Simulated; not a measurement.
# The (111) face of bcc Ba (12-atom slab): surface electronic structure, part 2 of 2

Aim: the bands that angle-resolved photoemission would see on the (111) face of bcc Ba (12-atom slab), and the vacuum level. Spin–orbit coupling is left out of the bands unless a step names it.

DFT, PBEsol, plane-wave PAW, default files, scalar-relativistic.

So far, work function, upper face (eV): step 3 (relaxation) 2.40.

## 4. Bands by layer (continued)

The broadened DOS, unweighted empty DOS by E, zero at the Fermi level; read off at these points:

E (eV), broadened DOS, unweighted empty DOS (states/eV/cell) and a bar:
```
    -0.93        0.0 
    -0.82        0.0 
    -0.62        0.0 
    -0.53        0.1 
    -0.33        1.2 #
    -0.23        2.9 ##
    -0.12        5.7 ####
    -0.03        9.5 #######
     0.07       14.1 ##########
     0.17       18.9 ##############
     0.28       23.6 ##################
     0.47       32.2 ########################
     0.57       35.8 ###########################
     0.78       40.3 ##############################
     0.88       40.4 ##############################
     0.97       38.8 #############################
     1.18       32.1 ########################
     1.27       28.5 #####################
     1.38       25.6 ###################
     1.57       22.6 #################
     1.68       22.0 ################
     1.88       21.1 ################
     1.98       20.8 ###############
```

The spectra weight each projected shell by its atomic cross section (Dirac–Hartree–Slater) and angular factor, for linear light with the analyser at 0° from the polarisation. Broadening, on top of any smearing of the DOS itself: a Gaussian of 0.3 eV and a Lorentzian of 0.1 eV plus 0.03 times the binding energy (full widths), Fermi edge at 20 K. Each atom is damped by exp[−depth/(λ cos θ)], θ = 60° from the normal, λ from the universal curve. Curves are cut 10 eV under the photon energy, above any shell that the free atom's threshold puts out of reach, or at the lower edge of the window: 11.2 eV at 21.2 eV, 30 eV at 60 eV, 30 eV at 1486.7 eV, 30 eV at 5950 eV and 30 eV at 9251.7 eV. A star in tables and legends marks shells that hold the states left over by the projection (6.0 % of the filled ones), a stand-in for orbitals that the files don't project on. Dipole terms alone, which is rough above 3 keV; no background, satellites or final-state effects.

Share of each shell in the spectrum's area (%), by photon energy:

| shell | 21.2 eV | 60 eV | 1486.7 eV | 5950 eV | 9251.7 eV |
| --- | --- | --- | --- | --- | --- |
| Ba 5s | 0.0 | 17.6 | 23.1 | 31.2 | 37.0 |
| Ba 6s | 2.4 | 3.3 | 1.8 | 2.4 | 2.9 |
| Ba 5p | 0.0 | 71.4 | 72.8 | 65.7 | 59.7 |
| Ba 5d* | 97.3 | 7.7 | 2.2 | 0.6 | 0.3 |

Cross sections used, in Mb an electron:

| shell | 21.2 eV | 60 eV | 1486.7 eV | 5950 eV | 9251.7 eV |
| --- | --- | --- | --- | --- | --- |
| Ba 5s | - | 0.072 | 0.0014 | 1.1e-4 | 4.4e-5 |
| Ba 6s | 0.019 | 0.014 | 1.3e-4 | 9.7e-6 | 3.9e-6 |
| Ba 5p | - | 0.13 | 0.0014 | 7.3e-5 | 2.4e-5 |
| Ba 5d* | 2.4 | 0.075 | 4.6e-4 | 8.2e-6 | 1.8e-6 |

Regions along c: top from 21.6 to 27.7 Å, middle from 13.8 to 18.1 Å.

States with weight above 0.08 nearest the zero at K of the zone, within the window kept, -2.6 to 2.8 eV (levels that the program groups as degenerate share a row):

| E (eV) | weight, total | weight, top | weight, middle |
| --- | --- | --- | --- |
| -0.55 | 2.00 | 0.28 | 0.86 |
| -0.53 | 1.00 | 0.26 | 0.24 |
| -0.43 | 2.00 | 0.47 | 0.23 |
| -0.42 | 1.00 | 0.12 | 0.33 |
| 0.16 | 2.00 | 0.69 | 0.06 |
| 0.43 | 1.00 | 0.37 | 0.10 |
| 0.47 | 1.00 | 0.40 | 0.04 |
| 0.55 | 2.00 | 0.21 | 0.60 |
| 0.66 | 2.00 | 0.26 | 0.97 |
| 0.68 | 1.00 | 0.09 | 0.37 |

States with weight above 0.08 nearest the zero at Γ of the zone, within the window kept, -2.6 to 2.8 eV (levels that the program groups as degenerate share a row):

| E (eV) | weight, total | weight, top | weight, middle |
| --- | --- | --- | --- |
| -0.47 | 2.00 | 0.15 | 0.73 |
| -0.33 | 1.00 | 0.23 | 0.18 |
| -0.25 | 2.00 | 0.38 | 0.12 |
| 0.10 | 2.00 | 0.43 | 0.59 |
| 0.10 | 1.00 | 0.23 | 0.10 |
| 0.25 | 1.00 | 0.09 | 0.34 |
| 0.25 | 1.00 | 0.11 | 0.48 |
| 0.34 | 2.00 | 0.36 | 0.16 |
| 0.39 | 1.00 | 0.17 | 0.17 |
| 0.44 | 2.00 | 0.37 | 0.41 |

The largest force component on a free atom is 0.007 eV/Å, so the atoms are at rest for these settings too. At the Fermi level the DOS is 17.48 states/eV a cell.

## 5. Other settings: hamiltonian.dispersion = "d4"

This step: DFT, PBEsol, plane-wave PAW, default files, scalar-relativistic; changed: hamiltonian.dispersion = "d4".

Some settings are changed to see whether the read-outs move.

File input.yaml:

```yaml
crystal:
  lattice:
    - [7.0894525882, 0.0, 0.0]
    - [3.5447262941, 6.1396460403, 0.0]
    - [0.0, 0.0, 31.918412947]
  atoms:
    - { symbol: Ba, position: [0.0, 0.0, 0.743562709] }
    - { symbol: Ba, position: [0.3333333333, 0.3333333333, 0.6935840387] }
    - { symbol: Ba, position: [0.6666666667, 0.6666666667, 0.660675921] }
    - { symbol: Ba, position: [0.0, 0.0, 0.6129983982] }
    - { symbol: Ba, position: [0.3333333333, 0.3333333333, 0.568007538] }
    - { symbol: Ba, position: [0.6666666667, 0.6666666667, 0.522669179] }
    - { symbol: Ba, position: [0.0, 0.0, 0.477330821] }
    - { symbol: Ba, position: [0.3333333333, 0.3333333333, 0.431992462] }
    - { symbol: Ba, position: [0.6666666667, 0.6666666667, 0.3870016018] }
    - { symbol: Ba, position: [0.0, 0.0, 0.339324079] }
    - { symbol: Ba, position: [0.3333333333, 0.3333333333, 0.3064159613] }
    - { symbol: Ba, position: [0.6666666667, 0.6666666667, 0.256437291] }
kpoints:
  mp_grid: { grid: [6, 6, 1] }
scf:
  occupations: { method: fermi_dirac, width: 0.05 }
  n_extra_bands: 41
hamiltonian:
  xc: pbesol
  pseudopotentials: { kind: paw }
  dispersion: d4
output:
  forces: true
  write_potential: true
  volumetric_format: []
  dos:
    projected: true
    de: 0.05
    e_range: [-30, 12]
    method: { smearing: { sigma: 0.15, scheme: gaussian } }
```

On the command line:

```
> dft run input.yaml --threads 4 --pin off --max-ram 12288MiB --backend cpu --events-out ev --progress --plain --runs-dir out
```

Run time: 30 s. Hardware: 4 threads of Arm Neoverse V1, shared host; peak memory 3.5 GiB.

This step gave:

```yaml
free_energy: -70349.7871 eV
energy_at_zero_smearing: -70349.7191 eV
```

The DOS has structure finer than the step of the table below, so its rows give means over 2 eV, whole bins alone (the curve runs from -30.0 to 2.52 eV). Peaks (eV: height): total -28.8: 50.6, -14.8: 40.2, -13.9: 107, 0.9: 45.6; Ba 5d* 0.9: 44.2; Ba 6s -0.5: 13.8; Ba 6p -1.0: 0.277; Ba 5p -14.8: 40.0, -13.9: 107.

* holds the states left over by the projection beside any projected weight of its own. The DOS by E, zero at the Fermi level; means over each step; values in states/eV/cell:

| E (eV) | total | Ba 5d* | Ba 6s | Ba 6p | Ba 5p | Ba 5s |
| --- | --- | --- | --- | --- | --- | --- |
| -28 | 8.64 | 0 | 0.113 | 0 | 5.6e-4 | 8.53 |
| -26 | 0 | 0 | 0 | 0 | 0 | 0 |
| -24 | 0 | 0 | 0 | 0 | 0 | 0 |
| -22 | 0 | 0 | 0 | 0 | 0 | 0 |
| -20 | 0 | 0 | 0 | 0 | 0 | 0 |
| -18 | 0 | 0 | 0 | 0 | 0 | 0 |
| -16 | 0.426 | 0 | 0.00182 | 0 | 0.424 | 0 |
| -14 | 35.6 | 0 | 0.219 | 0 | 35.3 | 0 |
| -12 | 0 | 0 | 0 | 0 | 0 | 0 |
| -10 | 0 | 0 | 0 | 0 | 0 | 0 |
| -8 | 0 | 0 | 0 | 0 | 0 | 0 |
| -6 | 0 | 0 | 0 | 0 | 0 | 0 |
| -4 | 0 | 0 | 3.8e-5 | 0 | 0 | 0 |
| -2 | 3.18 | 0.134 | 2.96 | 0.0858 | 0 | 0 |
| 0 | 25.3 | 19.0 | 6.16 | 0.115 | 0 | 0 |

Maxima picked by a test of local sharpness, so broad peaks and shoulders can be missing; peaks within 0.45 eV of a curve's cut are left out. Valence peaks, by row:

| photon energy (eV) | binding energy (eV) | height (% of the maximum within 13 eV) | main shell | its share (%) |
| --- | --- | --- | --- | --- |
| 21.2 | 0.2 | 100 | Ba 5d* | 99.38 |
| 40.8 | 28.9 | 23.25 | Ba 5s | 98.98 |
| 40.8 | 14.8 | 994.1 | Ba 5p | 99.99 |
| 40.8 | 14 | 597.2 | Ba 5p | 99.96 |
| 40.8 | 0.2 | 100 | Ba 5d* | 96.04 |
| 150 | 28.85 | 1085 | Ba 5s | 99.83 |
| 150 | 14.8 | 1657 | Ba 5p | 99.96 |
| 150 | 13.95 | 1662 | Ba 5p | 99.89 |
| 150 | 0.35 | 100 | Ba 5d* | 54.52 |
| 1487 | 28.8 | 915 | Ba 5s | 99.87 |
| 1487 | 14.8 | 826.3 | Ba 5p | 99.96 |
| 1487 | 13.95 | 1985 | Ba 5p | 99.94 |
| 1487 | 0.25 | 100 | Ba 5d* | 80.74 |
| 5415 | 28.8 | 2247 | Ba 5s | 99.87 |
| 5415 | 14.8 | 1325 | Ba 5p | 99.94 |
| 5415 | 13.95 | 3622 | Ba 5p | 99.92 |
| 5415 | 2.05 | 13.84 | Ba 6s | 96.41 |
| 5415 | 0.35 | 100 | Ba 6s | 53.96 |

Spectra as before, but with a recipe of its own (widths, and in some runs the light), which changes peak heights and what is resolved: Gaussian 0.15 eV, Lorentzian 0.05 eV plus 0 times the binding energy, unpolarised light, analyser at 54.7°, emission 60° from the normal, Fermi edge at 77 K; some photon energies differ too.

The work function move by 0.00 eV at most against the base run, as it must, since a dispersion term adds to energy and forces alone.

## 6. Outcome

| Quantity | Value |
| --- | --- |
| work function | 2.40 eV |

**Reading.** The Fermi level of the (111) face of bcc Ba (12-atom slab) lies 2.40 eV below the vacuum. Only the strongest levels a point were stored, too few to count surface states. At 21.2 eV the valence spectrum has its highest listed peak within 10.8 eV at 0.2 eV (Ba 5d*). At 1486.7 eV the valence spectrum has its highest listed peak within 13 eV at 0.3 eV (Ba 5d*), and the deeper Ba 5p line at 14.0 eV is higher still (without the spin–orbit splitting that a measurement shows). The shell named is the one with most of the intensity, cross sections included, not always the one with most states there. In the main run, from 1486.7 eV towards hard X-rays the Ba 5s share grows by 14 points, as its cross section falls more slowly with photon energy than those of the shells it gains on. Spin–orbit coupling is left out, which matters for the heavy atoms here.

[Logs are printed without paths, hosts, clocks, repeated set-up lines and the standing remarks that a program may print on its own settings, such as how far it seeks lower states.]

[Hosts, paths, dates, database ids (printed as entryN), source tags and the programs' standing remarks are cut or masked in the printed files.]

[Maps of the electrostatic potential energy from the program leave out the sawtooth potential of an applied field or a dipole correction, so their vacuum need not be flat; work functions include it.]
